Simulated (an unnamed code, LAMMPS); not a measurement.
**Glassy 77P2O5-23MgO (mol %) (76 atoms): cost and accuracy of settings**

Aim: see how far forces, energy, pressure and gap of glassy 77P2O5-23MgO (mol %) (76 atoms) move when the settings change, and what each change costs. A setting counts as converged where the r.m.s. difference of forces stays under 1 % of the r.m.s. force.

Main program and level: unnamed code; Kohn-Sham DFT, PBE, PAW (set soft_2), plane waves.

**1. Set-up**

The cell holds 76 atoms: 20 P, 3 Mg and 53 O. Cell: a = 10.092 Å, b = 10.092 Å, c = 10.092 Å, α = 90.0°, β = 90.0°, γ = 90.0°. 76 atoms (20 P, 3 Mg, 53 O) placed at random at 2.41 g/cm³, melted at 4000 K for 10 ps at fixed volume with the Morse and Coulomb pair potential with partial charges (Pedone, Malavasi, Menziani, Cormack and Segre, J. Phys. Chem. B 110, 11780 (2006)). Quenched from 4000 K to 300 K at 20 K/ps and fixed volume, held 10 ps at zero pressure.

What the set-up can't give: The quench rate of 20 K/ps is orders of magnitude faster than experiment, which tends to freeze in extra defects. The network of bonds at the start is that of the classical potential that made the cell, and needn't be the one that DFT or experiment would give. The Brillouin zone is sampled at Γ only, in a cell whose shortest periodic width is 10 Å.

**2. Making the structure**

A classical potential makes the cell, at a small fraction of what the same run would cost in DFT.

This step: classical MD, Morse and Coulomb pair potential with partial charges (Pedone, Malavasi, Menziani, Cormack and Segre, J. Phys. Chem. B 110, 11780 (2006)) (LAMMPS 22 Jul 2025 - Update 4).

Contents of in.lmp:

```
# melt-quench of P20Mg3O53
units metal
atom_style charge
boundary p p p
region box block 0 10.1990 0 10.1990 0 10.1990
create_box 3 box
mass 1 30.9738   # P
mass 2 24.3050   # Mg
mass 3 15.9990   # O
create_atoms 1 random 20 341361 NULL overlap 1.5 maxtry 2000
create_atoms 2 random 3 341368 NULL overlap 1.5 maxtry 2000
create_atoms 3 random 53 341375 NULL overlap 1.5 maxtry 2000
pair_style hybrid/overlay pedone 5.5 coul/long 8.0
pair_coeff * * coul/long
pair_coeff 1 3 pedone 0.831326 2.585833 1.800790 1   # P-O
pair_coeff 2 3 pedone 0.038908 2.281000 2.586153 5   # Mg-O
pair_coeff 3 3 pedone 0.042395 1.379316 3.618701 22   # O-O
set type 1 charge 3
set type 2 charge 1.2
set type 3 charge -1.2
kspace_style pppm 1.0e-4
neigh_modify delay 0 every 1 check yes
thermo_style custom step time temp pe press density
thermo_modify norm yes
timestep 0.002
thermo 100
min_style cg
minimize 1e-4 1e-4 200 2000
reset_timestep 0
velocity all create 4000 341362 mom yes dist gaussian
fix lim all nve/limit 0.05
fix lan all langevin 4000 4000 0.2 341363 zero yes
thermo 500
run 1000 post no
# [... 7 lines left out ...]
fix md all nvt temp 4000 300 0.2
run 92500 post no
unfix md
thermo 1666
fix md all npt temp 300 300 0.2 iso 0 0 2
run 5000 post no
unfix md
write_dump all custom glass.dump id type xs ys zs modify sort id
```

The run is started by

```bash
> lmp -in in.lmp -log none -nocite
```

Numbers of over 12 decimals in the logs are rounded to 6 here.

The program printed:

```text
LAMMPS (22 Jul 2025 - Update 4)
Created orthogonal box = (0 0 0) to (10.199 10.199 10.199)
Created 20 atoms
Created 3 atoms
Created 53 atoms
PPPM initialization ...
  G vector (1/distance) = 0.38847912
  grid = 12 12 12
  estimated relative force accuracy = 5.8626879e-05
   Step          Time           Temp          PotEng         Press         Density
         0   0              0             -5.818168       511947.23      2.4109728
       100   0.2            0             -21.406004     -12721.567      2.4109728
       116   0.232          0             -21.473137     -13448.281      2.4109728
116 steps with 76 atoms
[... 18 lines left out ...]
[... 2 lines left out ...]
5000 steps with 76 atoms
   Step          Time           Temp          PotEng         Press         Density
[... 12 lines left out ...]
92500 steps with 76 atoms
   Step          Time           Temp          PotEng         Press         Density
[... 1 line left out ...]
     99960   199.92         279.97604     -21.65222       6617.5441      2.4879526
    101626   203.252        324.11965     -21.652288     -1764.3881      2.4514363
    103292   206.584        256.74419     -21.641904      3781.5641      2.4569061
    103500   207            271.56495     -21.651283      9290.3748      2.4882063
5000 steps with 76 atoms
```

**3. Plane-wave single point**

The first run fixes the reference, at a cutoff of 420 eV.

Contents of input.yaml:

```yaml
crystal:
  lattice:
    - [10.09236, 0.0, 0.0]
    - [0.0, 10.09236, 0.0]
    - [0.0, 0.0, 10.09236]
  atoms:
    - { symbol: P, position: [0.64445, 0.56644, 0.49217] }
    - { symbol: P, position: [0.93307, 0.81103, 0.0499] }
    - { symbol: P, position: [0.3265, 0.83695, 0.72431] }
    - { symbol: P, position: [0.4236, 0.58271, 0.10016] }
    - { symbol: P, position: [0.05034, 0.0284, 0.38534] }
    - { symbol: P, position: [0.46118, 0.89813, 0.16242] }
    - { symbol: P, position: [0.75136, 0.12203, 0.72937] }
    - { symbol: P, position: [0.5679, 0.67153, 0.7656] }
    - { symbol: P, position: [0.9947, 0.64711, 0.30182] }
    - { symbol: P, position: [0.67094, 0.84961, 0.38398] }
    - { symbol: P, position: [0.50458, 0.02394, 0.57158] }
    - { symbol: P, position: [0.2803, 0.63952, 0.35869] }
    - { symbol: P, position: [0.56553, 0.32543, 0.18997] }
    - { symbol: P, position: [0.56569, 0.10265, 0.96601] }
    - { symbol: P, position: [0.3365, 0.16588, 0.34284] }
    - { symbol: P, position: [0.16371, 0.21566, 0.07699] }
    - { symbol: P, position: [0.20872, 0.92438, 0.99103] }
    - { symbol: P, position: [0.98488, 0.93153, 0.65812] }
    - { symbol: P, position: [0.95591, 0.66059, 0.79164] }
    - { symbol: P, position: [0.22685, 0.39388, 0.53396] }
    - { symbol: Mg, position: [0.91003, 0.31256, 0.26022] }
    - { symbol: Mg, position: [0.89114, 0.40642, 0.61383] }
    - { symbol: Mg, position: [0.2365, 0.46111, 0.83712] }
    - { symbol: O, position: [0.84258, 0.92625, 0.05076] }
    - { symbol: O, position: [0.57992, 0.9186, 0.49014] }
    - { symbol: O, position: [0.85102, 0.01187, 0.68734] }
    - { symbol: O, position: [0.93093, 0.67571, 0.4318] }
    - { symbol: O, position: [0.58292, 0.87296, 0.2599] }
    - { symbol: O, position: [0.60301, 0.60852, 0.63215] }
    - { symbol: O, position: [0.24712, 0.53172, 0.463] }
    - { symbol: O, position: [0.25359, 0.20675, 0.20196] }
    - { symbol: O, position: [0.08369, 0.58709, 0.81461] }
    - { symbol: O, position: [0.08099, 0.01082, 0.754] }
    - { symbol: O, position: [0.8625, 0.56879, 0.7309] }
    - { symbol: O, position: [0.62178, 0.09324, 0.6461] }
    - { symbol: O, position: [0.46194, 0.25649, 0.27485] }
    - { symbol: O, position: [0.96095, 0.79545, 0.71561] }
    - { symbol: O, position: [0.33418, 0.57366, 0.22903] }
    - { symbol: O, position: [0.63997, 0.80573, 0.76963] }
    - { symbol: O, position: [0.79595, 0.92121, 0.37734] }
    - { symbol: O, position: [0.97548, 0.1573, 0.38574] }
    - { symbol: O, position: [0.40351, 0.94958, 0.65577] }
    - { symbol: O, position: [0.27804, 0.87515, 0.86493] }
    - { symbol: O, position: [0.51483, 0.52185, 0.4251] }
    - { symbol: O, position: [0.31438, 0.87867, 0.09612] }
    - { symbol: O, position: [0.68296, 0.10954, 0.8708] }
    - { symbol: O, position: [0.02419, 0.23715, 0.10976] }
    - { symbol: O, position: [0.48196, 0.72292, 0.11636] }
    - { symbol: O, position: [0.07925, 0.84802, 0.01053] }
    - { symbol: O, position: [0.18776, 0.07129, 0.01358] }
    - { symbol: O, position: [0.21008, 0.79973, 0.64044] }
    - { symbol: O, position: [0.08083, 0.38828, 0.55751] }
    - { symbol: O, position: [0.93343, 0.71722, 0.17809] }
    - { symbol: O, position: [0.74175, 0.45662, 0.49182] }
    - { symbol: O, position: [0.99286, 0.50006, 0.2788] }
    - { symbol: O, position: [0.40064, 0.01709, 0.2496] }
    - { symbol: O, position: [0.70414, 0.32799, 0.23431] }
    - { symbol: O, position: [0.51444, 0.46147, 0.13598] }
    - { symbol: O, position: [0.45079, 0.10824, 0.87764] }
    - { symbol: O, position: [0.21679, 0.3205, 0.98321] }
    - { symbol: O, position: [0.81032, 0.25309, 0.70337] }
    - { symbol: O, position: [0.57513, 0.58813, 0.88429] }
    - { symbol: O, position: [0.29905, 0.39245, 0.6626] }
    - { symbol: O, position: [0.42672, 0.72666, 0.74238] }
    - { symbol: O, position: [0.33809, 0.56751, 0.98083] }
    - { symbol: O, position: [0.53346, 0.97558, 0.04845] }
    - { symbol: O, position: [0.04565, 0.94306, 0.26642] }
    - { symbol: O, position: [0.02578, 0.95754, 0.52032] }
    - { symbol: O, position: [0.14257, 0.68385, 0.31304] }
    - { symbol: O, position: [0.27387, 0.29052, 0.43368] }
    - { symbol: O, position: [0.89685, 0.71514, 0.9329] }
    - { symbol: O, position: [0.35828, 0.7595, 0.38975] }
    - { symbol: O, position: [0.67144, 0.6976, 0.42015] }
    - { symbol: O, position: [0.56565, 0.22184, 0.0715] }
    - { symbol: O, position: [0.20395, 0.06928, 0.39021] }
    - { symbol: O, position: [0.43566, 0.12253, 0.4758] }
kpoints:
  mp_grid: { grid: [1, 1, 1] }
hamiltonian:
  xc: pbe
scf:
  occupations: { method: fixed }
output:
  forces: true
  stress: true
  populations: true
  dos:
    method: { smearing: { sigma: 0.1 } }
    de: 0.1
    projected: { site_lists: { Mg: [Mg], O: [O], P: [P] } }
  eigenvalues: true
  write_density: true
  write_potential: true
  volumetric_format: npy
```

The run is started by

```bash
> dft run input.yaml --threads 4 --pin off --max-ram 8192MiB --backend cpu --events-out ev --progress --plain --runs-dir out
```

The program printed:

```text
Engine: dft, aarch64-unknown-linux-gnu
Pseudopotentials: kind: paw
Pseudopotential: P, paw, valence charge 5, recommended cutoff 420 eV (normal), P.paw
Pseudopotential: Mg, paw, valence charge 10, recommended cutoff 420 eV (normal), Mg.paw
Pseudopotential: O, paw, valence charge 6, recommended cutoff 420 eV (normal), O.paw
Functional definition: PBE
  parameter kappa = 0.804
  parameter beta = 0.066725
  exchange = pbe_x(kappa = kappa, mu = beta*pi^2/3)
  correlation = pbe_c(beta = beta)
Crystal: 76 atoms, lattice volume = 1027.965 Å³
Basis set: ecut = 420 eV, 20005 PW (Γ), exchange–correlation on 144×144×144 points (8 copies of the dense FFT grid, shifted against one another)
Bands: 300, of which v1, the nominal top of the filled ones, is band 224 counted from 1 (223 counted from 0)
Symmetry: 1 space group operations
Space group: P1 (ITA 1), of the structure as read, at distance tolerance 1.0e-4 Å
k-points: 1
Non-local potential: P, projectors of the file, l = 0: 2, l = 1: 2, l = 2: 2
Non-local potential: Mg, projectors of the file, l = 0: 3, l = 1: 2, l = 2: 1
Non-local potential: O, projectors of the file, l = 0: 2, l = 1: 2, l = 2: 1
PAW form: soft (Blöchl's): semilocal exchange-correlation on the pseudo side does not see the compensation charge
PAW one-centre angular grid: P, 110 points (default); XC on 64 Gauss nodes
PAW one-centre angular grid: Mg, 110 points (default); XC on 64 Gauss nodes
PAW one-centre angular grid: O, 110 points (default); XC on 64 Gauss nodes
Initial density: superposition of atomic densities (neutral atoms: chi_scale 0, normalization atom), corrected by the library's trained network
Initial wavefunctions: pseudopotential atomic-orbital guess
Functional: x = pbe(κ = 0.804, μ = 0.219515), c = pbe(β = 0.066725)
SCF iter   1: F=—  HF=-50968.185935 eV  |F-HF|=—  |Δ(HF+E_count)|=         —  Δρ=5.68e-3  dr2=5.26e-1  ethr=1.77e-3  ⟨swp⟩=6.0  Hψ=1210  notcnv=0  defer=73
preconditioner: auto → Resta (q_TF=auto, 2.376 Å⁻¹)  ε∞=3.1  [insulator: Δε(μ)=1.768 eV  Ē_g=16.585 eV  n_scr=250 (ndim 8)  ℏωp=23.8 eV  f_vac=0.209  ε∞_Penn≈3.1]
SCF iter   2: F=—  HF=-50968.061891 eV  |F-HF|=—  |Δ(HF+E_count)|=   1.24e-1  Δρ=3.09e-3  dr2=1.11e-1  ethr=1.17e-4  ⟨swp⟩=3.0  Hψ=515  notcnv=0  defer=74
SCF iter   3: F=—  HF=-50968.036120 eV  |F-HF|=—  |Δ(HF+E_count)|=   2.58e-2  Δρ=1.35e-3  dr2=3.44e-2  ethr=2.47e-5  ⟨swp⟩=3.0  Hψ=410  notcnv=0  defer=74
SCF iter   4: F=—  HF=-50968.026145 eV  |F-HF|=—  |Δ(HF+E_count)|=   9.97e-3  Δρ=5.52e-4  dr2=3.43e-3  ethr=7.68e-6  ⟨swp⟩=3.0  Hψ=413  notcnv=0  defer=74
SCF iter   5: F=—  HF=-50968.025656 eV  |F-HF|=—  |Δ(HF+E_count)|=   4.89e-4  Δρ=2.77e-4  dr2=7.38e-4  ethr=7.65e-7  ⟨swp⟩=3.0  Hψ=605  notcnv=0  defer=74
SCF iter   6: F=—  HF=-50968.025606 eV  |F-HF|=—  |Δ(HF+E_count)|=   5.02e-5  Δρ=9.32e-5  dr2=7.80e-5  ethr=1.65e-7  ⟨swp⟩=3.0  Hψ=426  notcnv=0  defer=74
SCF iter   7: F=—  HF=-50968.027146 eV  |F-HF|=—  |Δ(HF+E_count)|=   1.54e-3  Δρ=4.33e-5  dr2=1.72e-5  ethr=1.74e-8  ⟨swp⟩=3.0  Hψ=599  notcnv=0  defer=73
SCF iter   8: F=—  HF=-50968.027148 eV  |F-HF|=—  |Δ(HF+E_count)|=   1.07e-6  Δρ=1.34e-5  dr2=1.77e-6  ethr=3.83e-9  ⟨swp⟩=2.0  Hψ=418  notcnv=0  defer=73
SCF iter   9: F=—  HF=-50968.027148 eV  |F-HF|=—  |Δ(HF+E_count)|=   7.80e-7  Δρ=5.87e-6  dr2=3.30e-7  ethr=3.94e-10  ⟨swp⟩=3.0  Hψ=497  notcnv=0  defer=73
SCF iter  10: F=-50968.027148 eV  HF=-50968.027148 eV  |F-HF|=2.77e-8  |Δ(HF+E_count)|=   5.29e-8  Δρ=2.89e-6  dr2=7.55e-8  ethr=2.23e-11  ⟨swp⟩=30.0  Hψ=3630  notcnv=0
SCF 1 converged in 10 iterations: F = -50968.027148 eV  dr2 = 7.55e-8
  greatest PAW one-centre occupation: 1.000 electrons in one spin orbital (limit 2), on the Mg atom at site 21 (counted from 0), in its partial waves of l = 0
WARN: The input density's exchange-correlation potential varies sharply where the density is thin. Do not read a vacuum level from v_tot or v_xc, or from such a field of the output density. On a cell that repeats whose density bears no net charge and no dipole along the vacuum's axis use v_es (v_loc + v_h of the components); [...]
SCF converged after 10 iterations
Free energy (F): -50968.027148 eV
Harris-Foulkes:  -50968.027148 eV  (|F-HF|=2.77e-8)
Internal energy: -50968.027148 eV  (E = F + TS)
E sigma→0 (E₀):  -50968.027148 eV
Fermi energy:    3.920093 eV
--- Per-component energies (eV) ---
  E_band       = -3474.093690
  E_kinetic    = 11230.181080
  E_local      = -38008.805821  (includes V_loc(G=0)·N_el)
  E_nonlocal   = 3438.405215
  E_hartree    = 14203.049283
  E_xc         = -5259.180393
  E_vxc        = -6359.905698  (∫ρ·V_xc dr)
  E_paw        = -20683.096398  (= ΣΔE_a)
  E_vpaw       = -2180.205566  (= ΣTr[D̂ρ^β])
  E_aug_tail   = 0.134949  (compensation charges beyond the density's cutoff)
  E_ewald      = -15888.715064
  E_smearing   = -0.000000  (= −TS)
  E_closure    = 0.000000  (closes the sum)
  Σ components = -50968.027148   (vs F -50968.027148, Δ=0.00e0)
--- Forces (eV/Å), atoms counted from 1 ---
  atom   1  P     -5.89993319    -3.95773935    -2.21445066
  atom   2  P     -3.00394822     1.12332798     1.11958112
  atom   3  P     -4.22008925    -3.10774111    -3.14676089
  atom   4  P     -2.43811767     1.46265306     0.05618211
  atom   5  P      1.37213411     2.32576738    -4.59982868
  atom   6  P     -1.48477079     0.76504533     2.41573582
  atom   7  P      0.57851340    -0.66660157    -0.37548173
  atom   8  P      5.33553076     4.45021633     2.58528174
  atom   9  P     -1.80035872    -2.63031141     4.25848232
  atom  10  P      0.85597642    -0.43562592    -0.21505165
  atom  11  P      0.84933448    -0.18983679    -2.54195686
  atom  12  P      1.96193490     1.28390424     0.29241932
  atom  13  P      0.29666273    -0.88322132     0.30426482
  atom  14  P     -5.14913257     1.34246071     0.42554419
[...]
atom  75  O      2.83782190     0.24539476     1.37289590
  atom  76  O      1.08659397    -0.57423718     1.67216354
  max |Σ_I F_I| component: 8.80e-5 eV/Å
--- Stress (GPa, compression-positive) ---
        4.551622       0.797542       0.139120
        0.797536      -0.470341      -0.057671
        0.139120      -0.057667       2.243972
  P = ⅓ Tr σ = 2.1084 GPa (21.084 kbar)
--- Band table (eV) ---
  k-point 0: bands = ["-70.9873", "-70.7558", "-70.6941", "-37.7874", [... 284 levels ...], "12.8132", "12.8695", "12.9171", "13.0020", "13.0638", "13.0968", "13.1367", "13.1835", "13.2218", "13.2605", "13.3352", "13.4687"]
--- Löwdin populations: 76 sites ---
  site symbol       q [e]
     0      P      2.7696
     1      P      2.7832
     2      P      2.7307
[...]
75      O      6.6819
  spilling = 0.017518 (of n_electrons = 448.000000)
```

Wall time 26 s (4 threads of Arm Neoverse N1, shared host); peak memory 1.2 GiB.

The program notes that the exchange-correlation potential is rough where the density is thin.

Numbers from this run:

```
free energy                                      : -50968.0271 eV
free energy per atom                             : -670.6319 eV/atom
SCF cycles                                       : 10
pressure                                         : 2.108 GPa
r.m.s. force component                           : 1.724 eV/Å
longest force                                    : 10.28 eV/Å
Fermi energy                                     : 3.92 eV
gap (highest filled to lowest empty level) : 1.088 eV
spilling of the projection                       : 0.01752
```

The r.m.s. force component of 1.7 eV/Å and the pressure of 2.1 GPa set the scale for the differences below.

**4. Cutoff 300 eV**

The basis is cut, and this run measures the price in accuracy. It goes from 420 to 300 eV.

input.yaml, the sections that differ from step 3:

```yaml
output:
  forces: true
  stress: true
  populations: true
  dos:
    method: { smearing: { sigma: 0.08 } }
    de: 0.1
    projected: { site_lists: { Mg: [Mg], O: [O], P: [P] } }
  eigenvalues: true
basis:
  ecutwfc: "300 eV"
# crystal, kpoints, hamiltonian, scf: as in step 3
```

The program printed:

```text
Warning: basis.ecutwfc = 300 eV is below the records' recommended 420 eV, and the density's cutoff is lower with it unless basis.ecutrho_ratio is high enough to keep the records' density cutoff: compare with a run at a higher cutoff
[...]
Crystal: 76 atoms, lattice volume = 1027.965 Å³
Basis set: ecut = 300 eV, 12149 PW (Γ), exchange–correlation on 120×120×120 points (8 copies of the dense FFT grid, shifted against one another)
Bands: 300, of which v1, the nominal top of the filled ones, is band 224 counted from 1 (223 counted from 0)
Symmetry: 1 space group operations
[...]
k-points: 1
[...]
SCF iter   1: F=—  HF=-50943.934340 eV  |F-HF|=—  |Δ(HF+E_count)|=         —  Δρ=1.87e-2  dr2=1.24e0  ethr=1.77e-3  ⟨swp⟩=6.0  Hψ=1181  notcnv=0  defer=74
[...]
SCF iter  10: F=-50943.813360 eV  HF=-50943.813360 eV  |F-HF|=4.66e-9  |Δ(HF+E_count)|=   6.38e-8  Δρ=2.28e-6  dr2=4.87e-8  ethr=2.23e-11  ⟨swp⟩=22.0  Hψ=2583  notcnv=0
SCF 1 converged in 10 iterations: F = -50943.813360 eV  dr2 = 4.87e-8
[...]
SCF converged after 10 iterations
Free energy (F): -50943.813360 eV
[...]
Internal energy: -50943.813360 eV  (E = F + TS)
E sigma→0 (E₀):  -50943.813360 eV
Fermi energy:    3.922743 eV
[...]
--- Forces (eV/Å), atoms counted from 1 ---
  atom   1  P     -5.86138770    -3.93682250    -2.19131407
  atom   2  P     -2.96303948     1.09527714     1.15018306
  atom   3  P     -4.20526448    -3.09036949    -3.12544648
  atom   4  P     -2.40692426     1.44334570     0.06133511
  atom   5  P      1.38326751     2.32376259    -4.58141143
  atom   6  P     -1.50452097     0.63789631     2.40346821
  atom   7  P      0.57589156    -0.69320403    -0.35441678
  atom   8  P      5.33713825     4.41059543     2.58101399
  atom   9  P     -1.80212232    -2.59465723     4.22071503
  atom  10  P      0.85386305    -0.46282673    -0.19607965
  atom  11  P      0.85393767    -0.19850698    -2.53884935
  atom  12  P      1.97504063     1.25458110     0.31009960
  atom  13  P      0.27385144    -0.85740796     0.30517702
  atom  14  P     -5.10769757     1.37468593     0.48106182
[...]
atom  75  O      2.97461362     0.24330339     1.40692453
  atom  76  O      1.03297922    -0.53756255     1.59497621
  max |Σ_I F_I| component: 3.80e-5 eV/Å
--- Stress (GPa, compression-positive) ---
        5.082152       0.853521       0.209400
        0.853516      -0.064345      -0.054278
        0.209400      -0.054274       2.739589
  P = ⅓ Tr σ = 2.5858 GPa (25.858 kbar)
--- Band table (eV) ---
[...]
--- Löwdin populations: 76 sites ---
  site symbol       q [e]
     0      P      2.7558
     1      P      2.7700
     2      P      2.7168
[...]
75      O      6.6927
  spilling = 0.016828 (of n_electrons = 448.000000)
```

Run time: 16 s. Hardware: 4 threads; peak memory 0.84 GiB; 59 s of CPU time.

The program notes that the cutoff lies under the one recommended for these potentials.

Forces differ from the reference by 56 meV/Å r.m.s., 3.2 % of their size, over a tolerance of 1 %; the energy by +319 meV/atom, the pressure by +0.48 GPa and the gap by -0.022 eV. The setting is coarser than the default on purpose.

(Part 1 of 3 ends here.)

[Logs are printed without paths, hosts, clocks, repeated set-up lines and the standing remarks that a program may print on its own settings, such as how far it seeks lower states.]

[Hosts, paths, dates, database ids (printed as entryN), source tags and the programs' standing remarks are cut or masked in the printed files.]
